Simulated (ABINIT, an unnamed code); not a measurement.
# GaCuSe2 (I-42d): one start, several treatments of the self-energy, part 2 of 2

Aim: compare treatments of exchange, screening and correlation for the gap of GaCuSe2 (I-42d).

ABINIT 10.8.3; PBE and many-body steps on it, plane waves. Known limits of the many-body steps: not at the basis limit; screening runs away on this mesh; d shell near the gap, gap tends to lie low; no spin-orbit coupling; coarse k mesh.

So far. Step 4 (G0W0, Godby-Needs plasmon pole): The gap on the mesh goes from 0.22 eV to 0.60 eV, a correction of +0.37 eV. Step 5 (G0W0, von der Linden-Horsch plasmon pole): Against G0W0 in ABINIT (2×2×2 mesh, 203 bands, screening to 114.3 eV, Godby-Needs plasmon pole), the gap moves by −0.273 eV.

In doubt: a PseudoDojo file used here is known to give poor structures and forces, which bears on pressures, cells, forces and phonons.

## Step 6: G0W0, Engel-Farid plasmon pole

Level of this step: G0W0 on PBE, plane waves, norm-conserving pseudopotentials (ABINIT).

Input file run.abi:

```
acell 3*1.0 Angstrom
rprim 
  -2.809550000000 2.809550000000 5.513000000000
  2.809550000000 -2.809550000000 5.513000000000
  2.809550000000 2.809550000000 -5.513000000000
ntypat 3
znucl 31 29 34
natom 8
typat 1 1 2 2 3 3 3 3
xred 
  0.500000000000 0.500000000000 0.000000000000
  0.250000000000 0.750000000000 0.500000000000
  0.000000000000 0.000000000000 0.000000000000
  0.750000000000 0.250000000000 0.500000000000
  0.375000000000 0.375620000000 0.500620000000
  0.624380000000 0.125000000000 0.999380000000
  0.875000000000 0.874380000000 0.499380000000
  0.125620000000 0.625000000000 0.000620000000
pp_dirpath "pseudos"
pseudos "Ga.upf, Cu.upf, Se.upf"
ecut 50
ngkpt 2 2 2
nshiftk 1
shiftk 0 0 0
kptopt 1
chksymbreak 0
istwfk *1
occopt 1
irdwfk 1
optdriver 4
nband 203
gwcalctyp 0
ecutsigx 50
symsigma 1
nkptgw 1
kptgw 
  0.0000000000 0.0000000000 0.0000000000
bdgw 
  86 90
ecuteps 4.2
irdscr 1
ppmodel 4
indata_prefix "in"
outdata_prefix "out"
tmpdata_prefix "tmp"
gwmem 00
```

Run with:

```console
$ OMP_NUM_THREADS=1 mpirun -n 16 abinit run.abi > log
```

Numbers of over 12 decimals in the logs are rounded to 6 here.

What it wrote:

```text
.Version 10.8.3 of ABINIT. v10.8.2 released Aug 2026.

 Symmetries : space group I-4 2 d (#122); Bravais tI (body-center tetrag.)
[... echo of the input left out ...]
== DATASET  1 ==================================================================
-   mpi_nproc: 16, omp_nthreads: 1 (-1 if OMP is not activated)

--- !DatasetInfo
iteration_state: {dtset: 1, }
dimensions: {natom: 8, nkpt: 4, mband: 203, nsppol: 1, nspinor: 1, nspden: 1, mpw: 19844, }
cutoff_energies: {ecut:  50.0, pawecutdg:  -1.0, }
[...]
88   5.803 -23.857 -27.887   4.615   0.784  -0.276 -23.398   0.458   6.262
       89   6.027 -13.773  -9.748  -3.205   0.827  -0.209 -13.095   0.679   6.706
       90   7.704 -11.977  -8.460  -3.028   0.829  -0.206 -11.572   0.405   8.110

== END DATASET(S) ==============================================================
================================================================================

 -outvars: echo values of variables after computation  --------
           etotal      0.0000000000E+00
            nband         203
             nkpt           4
          spgroup         122
 [... the other variables as echoed above ...]

 Calculation completed.
```

This step gave:

| Item | Value |
| --- | --- |
| G0W0 gap on the points computed | 0.4440 eV |
| starting gap on the mesh | 0.2242 eV |
| k of the valence top | 0, 0, 0 |
| k of the conduction bottom | 0, 0, 0 |
| least direct G0W0 gap on the computed points | 0.4440 eV |

Against G0W0 in ABINIT (2×2×2 mesh, 203 bands, screening to 114.3 eV, Godby-Needs plasmon pole), the gap moves by −0.154 eV.

## Step 7: One-shot Hartree-Fock

This step: one-shot Hartree-Fock on PBE, plane waves, norm-conserving pseudopotentials.

run.abi, as its differences from that of step 6:

```diff
@@ -30,4 +30,4 @@
 optdriver 4
-nband 203
-gwcalctyp 0
+nband 92
+gwcalctyp 5
 ecutsigx 50
@@ -39,5 +39,4 @@
   86 90
-ecuteps 4.2
-irdscr 1
-ppmodel 4
+ixc_sigma 40
+fftgw 31
 indata_prefix "in"
```

What it wrote:

```text
.Version 10.8.3 of ABINIT. v10.8.2 released Aug 2026.

 Symmetries : space group I-4 2 d (#122); Bravais tI (body-center tetrag.)
[... echo of the input left out ...]
== DATASET  1 ==================================================================
-   mpi_nproc: 16, omp_nthreads: 1 (-1 if OMP is not activated)

--- !DatasetInfo
iteration_state: {dtset: 1, }
dimensions: {natom: 8, nkpt: 4, mband: 92, nsppol: 1, nspinor: 1, nspden: 1, mpw: 19844, }
cutoff_energies: {ecut:  50.0, pawecutdg:  -1.0, }
[...]
88   5.803 -23.857 -27.887   0.000   1.000   0.000 -27.887  -4.030   1.773
       89   6.027 -13.773  -9.748   0.000   1.000   0.000  -9.748   4.025  10.053
       90   7.704 -11.977  -8.460   0.000   1.000   0.000  -8.460   3.517  11.221

== END DATASET(S) ==============================================================
================================================================================

 -outvars: echo values of variables after computation  --------
           etotal      0.0000000000E+00
            nband          92
             nkpt           4
          spgroup         122
 [... the other variables as echoed above ...]

 Calculation completed.
```

This step gave:

```yaml
quasiparticle_gap_on_the_points_computed: 8.280 eV
starting_gap_on_the_mesh: 0.2242 eV
k_of_the_valence_top: 0, 0, 0
k_of_the_conduction_bottom: 0, 0, 0
least_direct_quasiparticle_gap_on_the_computed_points: 8.280 eV
```

Against G0W0 in ABINIT (2×2×2 mesh, 203 bands, screening to 114.3 eV, Godby-Needs plasmon pole), the gap moves by +7.682 eV.

## Step 8: The runs together

```csv
run,mesh,bands,screening cutoff (eV),DFT gap (eV),gap on the mesh (eV),direct (eV),ε∞ used
"G0W0, Godby-Needs plasmon pole",2×2×2,203,114.3,0.224,0.598,0.598,338.82
"G0W0, von der Linden-Horsch plasmon pole",2×2×2,203,114.3,0.224,0.325,0.325,338.82
"G0W0, Engel-Farid plasmon pole",2×2×2,203,114.3,0.224,0.444,0.444,338.82
one-shot Hartree-Fock,2×2×2,-,-,0.224,8.280,8.280,-
```

## Step 9: Results

* G0W0, Godby-Needs plasmon pole: 0.598 eV
* G0W0, von der Linden-Horsch plasmon pole: 0.325 eV
* G0W0, Engel-Farid plasmon pole: 0.444 eV
* one-shot Hartree-Fock: 8.280 eV
* known limits: not at the basis limit; screening runs away on this mesh; d shell near the gap, gap tends to lie low; no spin-orbit coupling; coarse k mesh

G0W0, von der Linden-Horsch plasmon pole: −0.273 eV against G0W0, Godby-Needs plasmon pole. G0W0, Engel-Farid plasmon pole: −0.154 eV against G0W0, Godby-Needs plasmon pole. One-shot Hartree-Fock: +7.682 eV against G0W0, Godby-Needs plasmon pole. Bare exchange alone opens the gap to 8.28 eV; against G0W0, correlation takes back 7.68 eV. Against experiment, by G0W0, Godby-Needs plasmon pole: the gap of 0.60 eV lies −1.12 eV from the measured 1.72 eV (transport, 2018); the gap of 0.60 eV lies −1.10 eV from the measured 1.7 eV (transport, 2018). These are gaps on the mesh, at modest bands and cutoff. The calculation has static nuclei and no excitons; a measured gap holds zero-point and thermal motion, which mostly lowers it. Bands and cutoff are finite, so the gap is not at the basis limit. The miss can reach some tenths of an eV and take either sign; the mesh is an error of its own. In the G0W0 runs levels were corrected at 1 k point alone, so a gap called «on the mesh» is the least over those, and an edge elsewhere would be missed. The 2×2×2 mesh is coarse for this cell, which bears on the long-range parts of exchange and screening. For the PBE start: On this mesh the RPA ε∞ passes 90, more than nearly any semiconductor shows; a coarse mesh does this where one point with a narrow direct gap carries much weight. The screening is then too strong, and the G0W0 gap should not be taken as the material's. A d shell, filled or nearly so, lies near the gap. One-shot GW converges very slowly in bands there, not always from below, and on a semilocal start the gap tends to come out low; starts rich in exact exchange can overshoot instead. The many-body steps are scalar-relativistic: spin-orbit coupling is not in them.

[Paths, hosts, dates, memory and timing lines, banners, echoed tables and standing remarks are left out of the program output.]

[Logs are printed without paths, hosts, clocks, repeated set-up lines and the standing remarks that a program may print on its own settings, such as how far it seeks lower states.]

[Runs of the session that timed out or met a known fault of the program may be left out.]

[Hosts, paths, dates, database ids (printed as entryN), source tags and the programs' standing remarks are cut or masked in the printed files.]

[G0W0 gaps are taken among the corrected bands and points alone; a level outside them can change the order at an edge.]

[Where the unnamed code stands beside ABINIT at settings called matched, ABINIT's density can come from a denser mesh and the files from another edition; pairs whose starting gaps differed by over 0.03 eV were left out, so agreement reads better than it is.]
